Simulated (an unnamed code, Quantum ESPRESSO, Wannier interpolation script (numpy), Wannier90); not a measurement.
# GaBi: intrinsic spin Hall effect

Aim: the intrinsic spin Hall conductivity of GaBi and its change with filling.

Calculated with the unnamed code; PBE, plane waves, spinors with spin–orbit coupling; Wannier interpolation.

## Step 1: Starting point

Symmetry: F-43m, No. 216, cubic system. Conventional cell: a = 6.365 Å, b = 6.365 Å, c = 6.365 Å, α = 90.00°, β = 90.00°, γ = 90.00°. Nearest to Ga lie 4 Bi at 2.76 Å. Nearest to Bi lie 4 Ga at 2.76 Å. Farther neighbours are not listed.

The cell is taken from the Materials Project. The cell comes from a database of computed structures and need not be a phase that has been made.

## Step 2: SCF on spinors

Without spin–orbit coupling the spin Hall conductivity of a non-magnetic crystal vanishes, so the run uses two-component states. It also sets the energy scale for the windows of the Wannier step. A path through the zone is solved too, as a test for the model.

input.yaml reads:

```yaml
crystal:
  lattice:
    - [0.0, 3.18266425, 3.18266425]
    - [3.18266425, 0.0, 3.18266425]
    - [3.18266425, 3.18266425, 0.0]
  atoms:
    - { symbol: Ga, position: [0.25, 0.25, 0.25] }
    - { symbol: Bi, position: [0.0, 0.0, 0.0] }
kpoints:
  mp_grid: { grid: [6, 6, 6] }
  band_path:
    path:
      - [0.0, 0.0, 0.0]
      - [-0.5, -0.5, 0.0]
      - [-0.375, -0.375, 0.25]
      - [-0.375, 0.0, 0.375]
      - [0.0, 0.0, 0.0]
      - [0.0, 0.0, 0.5]
    npoints: 15
scf:
  occupations: { method: fermi_dirac, width: 0.05 }
  n_extra_bands: 10
  max_iter: 120
hamiltonian:
  xc: pbe
magnetization:
  noncollinear: true
  spin_orbit: true
output:
  write_bands: true
  eigenvalues: true
checkpoint:
  write: ck
```

On the command line:

```sh
$ dft run input.yaml --threads 2 --pin off --max-ram 6144MiB --backend cpu --events-out ev --progress --plain --runs-dir out
```

Numbers of over 12 decimals in the logs are rounded to 6 here.

What it wrote:

```text
scf.n_extra_bands = 10 over 28 filled bands (N_el = 28.0): the run solves 38 bands
Engine: dft, aarch64-unknown-linux-gnu
Pseudopotentials: kind: paw_fr
Pseudopotential: Ga, paw_fr, valence charge 13, recommended cutoff 420 eV (normal), Ga.paw#standard-fr
Pseudopotential: Bi, paw_fr, valence charge 15, recommended cutoff 420 eV (normal), Bi.paw#standard-fr
Functional definition: PBE
  parameter kappa = 0.804
  parameter beta = 0.066725
  exchange = pbe_x(kappa = kappa, mu = beta*pi^2/3)
  correlation = pbe_c(beta = beta)
non-collinear run that drives no moment, with spin-orbit: no starting moment large enough to seed its density (crystal.atoms[].spin), no starting occupations that ask for one, no magnetisation constraint and no magnetic field, so the semilocal B_xc is pinned to zero
Crystal: 2 atoms, lattice volume = 64.477 Å³
Basis set: ecut = 420 eV, 1243 PW (Γ)
Bands: 38, of which v1, the nominal top of the filled ones, is band 28 counted from 1 (27 counted from 0)
Symmetry: 24 space group operations + 24 with time reversal
Magnetic group: BNS 216.75 (UNI 1577), of the structure as read, at distance tolerance 4.0e-5 Å
k-points: 16 of 216 (time reversal used)
Projection manifold: j_resolved (fully-relativistic pseudo-atomic orbitals)
Non-local potential: Ga, projectors of the file, l = 0: 2, l = 1: 4, l = 2: 6, l = 3: 2
Non-local potential: Bi, projectors of the file, l = 0: 2, l = 1: 4, l = 2: 4, l = 3: 4
PAW form: soft (Blöchl's): semilocal exchange-correlation on the pseudo side does not see the compensation charge
PAW one-centre angular grid: Ga, 590 points (default); XC on 64 Gauss nodes
PAW one-centre angular grid: Bi, 590 points (default); XC on 96 Gauss nodes
Initial density: superposition of atomic densities (chi_scale 0.1, normalization cell, long waves kept (reshape's long-wave potential 0.00 eV rms))
Initial wavefunctions: pseudopotential atomic-orbital guess
Functional: x = pbe(κ = 0.804, μ = 0.219515), c = pbe(β = 0.066725)
SCF iter   1: F=—  HF=-16221.505614 eV  |F-HF|=—  |Δ(HF+E_count)|=         —  Δρ=2.14e-2  dr2=2.76e-1  dr2_m=0.00e0 (ungated)  ethr=3.10e-3  |M|=0.00e0 ∫|m|=0.00e0 μB  |m|>n=0.0e0 m-floor=0.0e0 τ_xc=0.0e0  β_m=0.30  ⟨swp⟩=7.4  Hψ=3294  notcnv=0  defer=6
preconditioner: auto → none  [insulator: Δε(μ)=0.266 eV  Ē_g=19.351 eV  σ=0.050 eV  W_gap=0.62  n_scr=14 (ndim 8)  ℏωp=24.5 eV  f_vac=0.016  D(μ)=0.37/eV (n_scr^D=0)  ε∞_Penn≈2.6]
SCF iter   2: F=—  HF=-16221.470716 eV  |F-HF|=—  |Δ(HF+E_count)|=   3.49e-2  Δρ=1.41e-2  dr2=1.10e-1  dr2_m=0.00e0 (ungated)  ethr=9.87e-4  |M|=0.00e0 ∫|m|=0.00e0 μB  |m|>n=0.0e0 m-floor=0.0e0 τ_xc=0.0e0  β_m=0.54  ⟨swp⟩=2.0  Hψ=850  notcnv=0  defer=40
SCF iter   3: F=—  HF=-16221.460200 eV  |F-HF|=—  |Δ(HF+E_count)|=   1.05e-2  Δρ=3.29e-3  dr2=4.13e-3  dr2_m=0.00e0 (ungated)  ethr=3.93e-4  |M|=0.00e0 ∫|m|=0.00e0 μB  |m|>n=0.0e0 m-floor=0.0e0 τ_xc=0.0e0  β_m=0.51  ⟨swp⟩=3.0  Hψ=1068  notcnv=0  defer=40
SCF iter   4: F=—  HF=-16221.459063 eV  |F-HF|=—  |Δ(HF+E_count)|=   1.14e-3  Δρ=7.32e-4  dr2=2.19e-4  dr2_m=0.00e0 (ungated)  ethr=1.47e-5  |M|=0.00e0 ∫|m|=0.00e0 μB  |m|>n=0.0e0 m-floor=0.0e0 τ_xc=0.0e0  β_m=0.54  ⟨swp⟩=2.0  Hψ=972  notcnv=0  defer=40
SCF iter   5: F=—  HF=-16221.459082 eV  |F-HF|=—  |Δ(HF+E_count)|=   1.84e-5  Δρ=3.03e-4  dr2=2.31e-5  dr2_m=0.00e0 (ungated)  ethr=7.81e-7  |M|=0.00e0 ∫|m|=0.00e0 μB  |m|>n=0.0e0 m-floor=0.0e0 τ_xc=0.0e0  β_m=0.61  ⟨swp⟩=2.0  Hψ=854  notcnv=0  defer=40
SCF iter   6: F=—  HF=-16221.459085 eV  |F-HF|=—  |Δ(HF+E_count)|=   3.45e-6  Δρ=3.31e-5  dr2=5.42e-7  dr2_m=0.00e0 (ungated)  ethr=8.26e-8  |M|=0.00e0 ∫|m|=0.00e0 μB  |m|>n=0.0e0 m-floor=0.0e0 τ_xc=0.0e0  β_m=0.71  ⟨swp⟩=3.0  Hψ=1040  notcnv=0  defer=40
SCF iter   7: F=-16221.459086 eV  HF=-16221.459086 eV  |F-HF|=2.73e-8  |Δ(HF+E_count)|=   9.10e-7  Δρ=6.24e-6  dr2=2.07e-8  dr2_m=0.00e0 (ungated)  ethr=3.57e-10  |M|=0.00e0 ∫|m|=0.00e0 μB  |m|>n=0.0e0 m-floor=0.0e0 τ_xc=0.0e0  ⟨swp⟩=9.1  Hψ=2189  notcnv=0
SCF 1 converged in 7 iterations: F = -16221.459086 eV  dr2 = 2.07e-8
  greatest PAW one-centre occupation: 0.994 electrons in one spin orbital (limit 2), on the Ga atom at site 0 (counted from 0), in its partial waves of l = 2
NSCF: frozen V_eff on 76 k-points
SCF converged after 7 iterations
Magnetization: |M| = 0.0000 μB,  M = (+0.0000, +0.0000, +0.0000) μB
Absolute magnetization: 0.0000 μB (∫|m|)
  site 0: m = (+0.0000, +0.0000, +0.0000) μB, |m| = 0.0000 μB  (R = 1.14 Å)
  site 1: m = (+0.0000, +0.0000, +0.0000) μB, |m| = 0.0000 μB  (R = 1.14 Å)
Free energy (F): -16221.459086 eV
Harris-Foulkes:  -16221.459086 eV  (|F-HF|=2.73e-8)
Internal energy: -16221.456258 eV  (E = F + TS)
E sigma→0 (E₀):  -16221.457672 eV
Entropy (-TS):   -0.002828 eV (-1.414 meV/atom)
Fermi energy:    7.533587 eV
--- Per-component energies (eV) ---
  E_band       = -204.746696
  E_kinetic    = 419.803045
  E_local      = -3916.548549  (includes V_loc(G=0)·N_el)
  E_nonlocal   = 982.523386
  E_hartree    = 1603.183637
  E_xc         = -220.247775
  E_vxc        = -201.791455  (∫ρ·V_xc dr)
  E_paw        = -12693.153022  (= ΣΔE_a)
  E_vpaw       = -695.099427  (= ΣTr[D̂ρ^β])
  E_aug_tail   = -0.000504  (compensation charges beyond the density's cutoff)
  E_ewald      = -2397.016475
  E_smearing   = -0.002828  (= −TS)
  E_closure    = 0.000000  (closes the sum)
  Σ components = -16221.459086   (vs F -16221.459086, Δ=0.00e0)
--- Band table (eV; the first three rows and the last of 16) ---
  k-point 0: bands = [... 24 lower, 6.0716, 6.0716, 8.2097, 8.2097, 8.2097, 8.2097, 10.0798, 10.0798, ... 6 higher]
  k-point 1: bands = [... 24 lower, 6.2714, 6.2714, 7.7629, 7.7699, 8.0169, 8.0169, 10.5308, 10.5308, ... 6 higher]
  k-point 2: bands = [... 24 lower, 5.9108, 5.9108, 7.1982, 7.2050, 7.5085, 7.5085, 11.0477, 11.0477, ... 6 higher]
  k-point 15: bands = [... 24 lower, 3.8335, 4.6685, 4.9978, 5.0529, 9.4518, 10.0548, 10.1042, 10.2805, ... 6 higher]
```

Run time: 13 s. Hardware: 2 threads of Arm Neoverse V2, shared host; peak memory 0.51 GiB.

Reading the cycles: dr2 is the Hartree energy of the density residual (eV), the measure of convergence; HF is the Harris–Foulkes estimate of the energy, which meets the free energy F at convergence.

This step gave:

| Property | Result |
| --- | --- |
| Fermi energy | 7.534 eV |

The run, held to time reversal, converged; its Fermi energy lies at 7.53 eV on this program's zero.

## Step 3: The Wannier set

The dense sums are done on a tight-binding model made from this coarse mesh. The frozen window covers the Fermi energy, where the model has to be best; the outer window reaches high to give the trial orbitals states to project on.

Trial orbitals: Ga 4s, Ga 4p, Bi 6s and Bi 6p (16 spinor functions). The windows are counted from the Fermi energy of the run before: outer to 13.5 eV above it, frozen to 2.5 eV.

input.yaml, the sections that differ from step 2:

```yaml
kpoints:
  mp_grid: { grid: [6, 6, 6] }
checkpoint:
  read: ck
output:
  wannier:
    kmesh: [4, 4, 4]
    projections:
      - { species: Ga, l: s, shell: 4 }
      - { species: Ga, l: p, shell: 4 }
      - { species: Bi, l: s, shell: 6 }
      - { species: Bi, l: p, shell: 6 }
    seedname: w
    disentanglement:
      window: [-4.69, 21.0]
      frozen_window: [-4.69, 10.08]
      conv_tol: 1.0e-07
      mix: 1.0
    minimise: true
    conv_tol: 1.0e-05
    max_iter: 1500
    write_tb: true
# crystal, scf, hamiltonian, magnetization: as in step 2
```

What it wrote:

```text
[...]
Crystal: 2 atoms, lattice volume = 64.477 Å³
Basis set: ecut = 420 eV, 1243 PW (Γ)
Bands: 38, of which v1, the nominal top of the filled ones, is band 28 counted from 1 (27 counted from 0)
Symmetry: 24 space group operations + 24 with time reversal
[...]
k-points: 16 of 216 (time reversal used)
Projection manifold: j_resolved (fully-relativistic pseudo-atomic orbitals)
[...]
Stability of the state it starts from, as read at its close in the noncollinear treatment: not read negative (Ritz values of 1 − χ₀K, real part plus size of imaginary part, from 0.94 to 1.1, by its mixing steps under the symmetry group of the SCF that read it)
[...]
iter 1 solved again at ethr=7.13e-7 eV; its pass at ethr=3.10e-3 eV (dr2=2.00e-4 eV) is discarded
SCF iter   1: F=—  HF=-16221.459095 eV  |F-HF|=—  |Δ(HF+E_count)|=         —  Δρ=6.70e-6  dr2=2.11e-8  dr2_m=0.00e0 (ungated)  ethr=7.13e-7  |M|=0.00e0 ∫|m|=0.00e0 μB  |m|>n=0.0e0 m-floor=0.0e0 τ_xc=0.0e0  β_m=0.30  ⟨swp⟩=3.1  Hψ=4663  notcnv=0
eigensolver tolerance schedule: the retry pair's looser diagonalisation over-reported the residual by 9445.91 of it (diagonalisation noise at an unbounded share of the residual, at the tolerance the schedule requests for it); recorded, not acted on — ethr = c·dr2/N_el stays at c = 1.0e-1
[...]
SCF iter   2: F=—  HF=-16221.459086 eV  |F-HF|=—  |Δ(HF+E_count)|=   8.42e-6  Δρ=4.38e-6  dr2=9.69e-9  dr2_m=0.00e0 (ungated)  ethr=7.54e-11  |M|=0.00e0 ∫|m|=0.00e0 μB  |m|>n=0.0e0 m-floor=0.0e0 τ_xc=0.0e0  β_m=0.53  ⟨swp⟩=6.9  Hψ=2507  notcnv=0
SCF iter   3: F=-16221.459086 eV  HF=-16221.459086 eV  |F-HF|=1.02e-9  |Δ(HF+E_count)|=   1.85e-8  Δρ=1.98e-6  dr2=1.85e-9  dr2_m=0.00e0 (ungated)  ethr=3.46e-11  |M|=0.00e0 ∫|m|=0.00e0 μB  |m|>n=0.0e0 m-floor=0.0e0 τ_xc=0.0e0  ⟨swp⟩=1.0  Hψ=1572  notcnv=0
SCF 1 converged in 3 iterations: F = -16221.459086 eV  dr2 = 1.85e-9
[...]
NSCF: frozen V_eff on 10 k-points
WARN: eigensolver did not converge in 4 slots of this pass, the one above among them; of largest residual over every band (k=9): 1 band(s) unlocked (lowest unlocked band 37, counted from 0; max residual 1.17e-2 eV among the unlocked bands, 1.17e-2 eV over every band); of lowest unlocked band (k=2): band 36
the Wannier pass solved 10 of the 64 points of its mesh, and has the states at the others by symmetry: states obtained by the crystal's operations at points that were solved too leave a residual of 4.17e-13 eV (read by the count's bands and the next), within 5.56e-6 eV
[...]
SCF converged after 3 iterations
Magnetization: |M| = 0.0000 μB,  M = (+0.0000, +0.0000, +0.0000) μB
Absolute magnetization: 0.0000 μB (∫|m|)
  site 0: m = (+0.0000, +0.0000, +0.0000) μB, |m| = 0.0000 μB  (R = 1.14 Å)
  site 1: m = (+0.0000, +0.0000, +0.0000) μB, |m| = 0.0000 μB  (R = 1.14 Å)
Free energy (F): -16221.459086 eV
[...]
Internal energy: -16221.456258 eV  (E = F + TS)
E sigma→0 (E₀):  -16221.457672 eV
Entropy (-TS):   -0.002828 eV (-1.414 meV/atom)
Fermi energy:    7.533628 eV
[...]
--- Band table (eV; the first three rows and the last of 16) ---
  k-point 0: bands = [... 24 lower, 6.0717, 6.0717, 8.2097, 8.2097, 8.2097, 8.2097, 10.0798, 10.0798, ... 6 higher]
  k-point 1: bands = [... 24 lower, 6.2714, 6.2714, 7.7629, 7.7699, 8.0169, 8.0169, 10.5308, 10.5308, ... 6 higher]
  k-point 2: bands = [... 24 lower, 5.9108, 5.9108, 7.1982, 7.2050, 7.5085, 7.5085, 11.0477, 11.0477, ... 6 higher]
  k-point 15: bands = [... 24 lower, 3.8335, 4.6685, 4.9978, 5.0529, 9.4519, 10.0548, 10.1043, 10.2805, ... 6 higher]
Wannier search: line search 1 of at most 1500: gauge-dependent spread (as the search counts it) 12.7168721 Å², largest recent change 2.5e0 Å² and fall left 1.0e-2 Å² against conv_tol 1.0e-5 Å², 0 stops escaped
WARN: <dir> by an estimate from the overlaps, the levels of the selected subspace lie 0.023 eV from the frozen bands on average, midway between mesh points. Up to 0.02 eV counts as a good interpolation. More projections, another frozen window or a finer output.wannier.kmesh can bring them closer
```

Wall time 18 s (2 threads); peak memory 0.61 GiB.

Numbers from this step:

- gauge-invariant spread: 27.06 Å²
- total spread: 31.27 Å²
- line searches of the spread: 20
- subspace iterations: 23
- mean miss of frozen states between mesh points: 0.02349 eV

The run warns that some states missed the solver's threshold; the test on the path below shows whether that reached the model.

## Step 4: Berry-phase sums

Now the model is summed over the zone. Several meshes show the convergence; the finer ones use the symmetry of the state to skip equivalent points.

A script picks the subspace from the projections, lowers the spread by a short descent, and takes spin and orbital operators from the orthonormalised projections. Pairs of states closer than 0.02 eV are damped in the spin and orbital sums (the key broadening serves the optics alone). Meshes are rounded to multiples of the Wannier mesh, and the results are averaged over the point group, which imposes its zeros and equalities. The tops of the windows are set anew from the energies on the Wannier mesh. 

berry.in reads:

```
seed = w
model = projections
fermi_energy = 7.53359
temperature = 300
threads = 2
electrons = 8
meshes = 28 28 28  56 56 56  84 84 84
reduce_mesh = true
outer_window = -4.69 18.86
frozen_window = -4.69 10.33
subspace_iterations = 15
spread_steps = 150
start = atomic
broadening = 0.1
plane = -0.5 -0.0 -0.5  1 0 0  0 0 1
plane_points = 61
node_window = 0.2
node_mesh = 14
bands_file = bands.tsv
path = 0 0 0  -0.5 -0.5 0  -0.375 -0.375 0.25  -0.375 -0 0.375  0 0 0  0 0 0.5
check_window = 1.5
```

On the command line:

```sh
$ python berry.py berry.in
```

What it wrote:

```text
Wannier interpolation of Berry-phase quantities

 bands 50, functions 16, k-points 64 (4 4 4), neighbours 8
 states in the outer window: 24 to 28; frozen: 9 to 12
 subspace: Omega_I = 27.1966 A^2 after 15 iterations; least singular value of the projections 3.92e-01; spread descent 15 steps; share on the trial orbitals 0.9849
 total spread 39.6632 A^2
   n      centre (A)                     spread (A^2)
   1    1.5913    1.5913    1.5913     1.7029
   2    1.5913    1.5913    1.5913     1.7029
   3    1.5913    1.5913    1.5913     2.8217
   4    1.5913    1.5913    1.5913     2.8217
   5    1.5913    1.5913    1.5913     2.8216
   6    1.5913    1.5913    1.5913     2.8216
[...]
sums are averaged over 48 operations of the point group (24 with time reversal)
 Fermi level of the model for 8 electrons at 300 K: 7.7380 eV (+204 meV from the typed one)

 bands on the path within 1.5 eV of the Fermi level: miss against the run's own, r.m.s. 50.4 meV, largest 180 meV (484 levels)
 model ready after 2 s

 anomalous Hall conductivity at the Fermi level (S/cm)
   mesh            T = 0: yz          zx          xy    |  T: yz          zx          xy       seconds   points summed
   28   28   28          0.0         0.0         0.0  |         0.0         0.0         0.0       4.2     21952
   56   56   56          0.0         0.0         0.0  |         0.0         0.0         0.0       1.3      6656
   84   84   84          0.0         0.0         0.0  |         0.0         0.0         0.0       3.5     18304
 mesh 28 28 28: spin Hall z:xy x:yz y:zx      66.6      66.6      66.6; orbital   -1022.0   -1022.0   -1022.0; Nernst   0.000   0.000   0.000
 mesh 56 56 56: spin Hall z:xy x:yz y:zx      76.6      76.6      76.6; orbital   -1014.9   -1014.9   -1014.9; Nernst   0.000   0.000   0.000
 mesh 84 84 84: spin Hall z:xy x:yz y:zx      68.6      68.6      68.6; orbital   -1020.8   -1020.8   -1020.8; Nernst   0.000   0.000   0.000
 largest part removed by the averaging on the shifted mesh 28 28 28 (noise of model and mesh): ahc 1, shc 26, ohc 28

 at the Fermi level, T = 300 K: states below 8.000, density of states 0.204 /eV a cell
[...]
plasma energies xx yy zz (eV):    2.445    2.445    2.445
[...]
spin Hall conductivity ((hbar/e) S/cm); rows current, columns field
   x         0.0        0.0        0.0
             0.0        0.0       68.6
             0.0      -68.6        0.0
   y         0.0        0.0      -68.6
             0.0        0.0        0.0
            68.6        0.0        0.0
   z         0.0       68.6        0.0
           -68.6        0.0        0.0
             0.0        0.0        0.0
 orbital (atom-centred) Hall conductivity ((hbar/e) S/cm); rows current, columns field
   x         0.0        0.0        0.0
             0.0        0.0    -1020.8
             0.0     1020.8        0.0
   y         0.0        0.0     1020.8
             0.0        0.0        0.0
         -1020.8        0.0        0.0
   z         0.0    -1020.8        0.0
          1020.8        0.0        0.0
             0.0        0.0        0.0
[...]
curvature map on 61 x 61 points: largest |Omega| x y z (A^2)       11.1        0.1       11.3

 touching points of neighbouring bands within 0.2 eV: 11 found (1 s; the search isn't exhaustive)
    k (fractional)              lower band  E-EF (eV)  Chern number
  -0.2755  -0.2755  -0.2755        9      -0.082 line or unresolved
   0.2244   0.2244   0.2244        9       0.108 line or unresolved
   0.2958   0.2958   0.2958        9      -0.148 line or unresolved
  -0.2041  -0.2041  -0.2041        9       0.188 line or unresolved
   0.0043  -0.1793   0.0043        7      -0.022 line or unresolved
  -0.1793   0.0043   0.0043        7      -0.022 line or unresolved
   0.0097   0.0097  -0.1247        7       0.168 line or unresolved
  -0.1980  -0.1980  -0.1975        7      -0.081 line or unresolved
   0.0847   0.0847   0.0000        7       0.072 line or unresolved
   0.1801   0.1843   0.1843        7      -0.025 line or unresolved
  -0.1750  -0.1799  -0.1799        7      -0.007 line or unresolved

 done after 12 s
```

Elapsed: 13 s, on 2 threads; peak memory 0.15 GiB; 22 s of CPU time.

The model misses the run's bands near the Fermi energy by more than 50 meV r.m.s. or 400 meV, so its sums are not taken as properties.

Numbers from this step:

```yaml
least_singular_value_of_the_projections: 0.3917
miss_along_the_path_near_the_fermi_energy_r_m_s: 0.05036 eV
miss_along_the_path_near_the_fermi_energy_largest: 0.1797 eV
```

(Part 1 of 2 ends here.)

[Logs and program files are shortened in this print: banners, set-up blocks, solver, clock and traceback lines can be left out without a mark of their own.]

[Logs are printed without paths, hosts, clocks, repeated set-up lines and the standing remarks that a program may print on its own settings, such as how far it seeks lower states.]

[Hosts, paths, dates, database ids (printed as entryN), source tags and the programs' standing remarks are cut or masked in the printed files.]

[Where a cell is said to come from a database of computed structures, the database is the Materials Project.]

[Lattice constants of own cells that a recipe calls measured were typed without a cited source.]

[This study's Quantum ESPRESSO runs used version 7.5.]
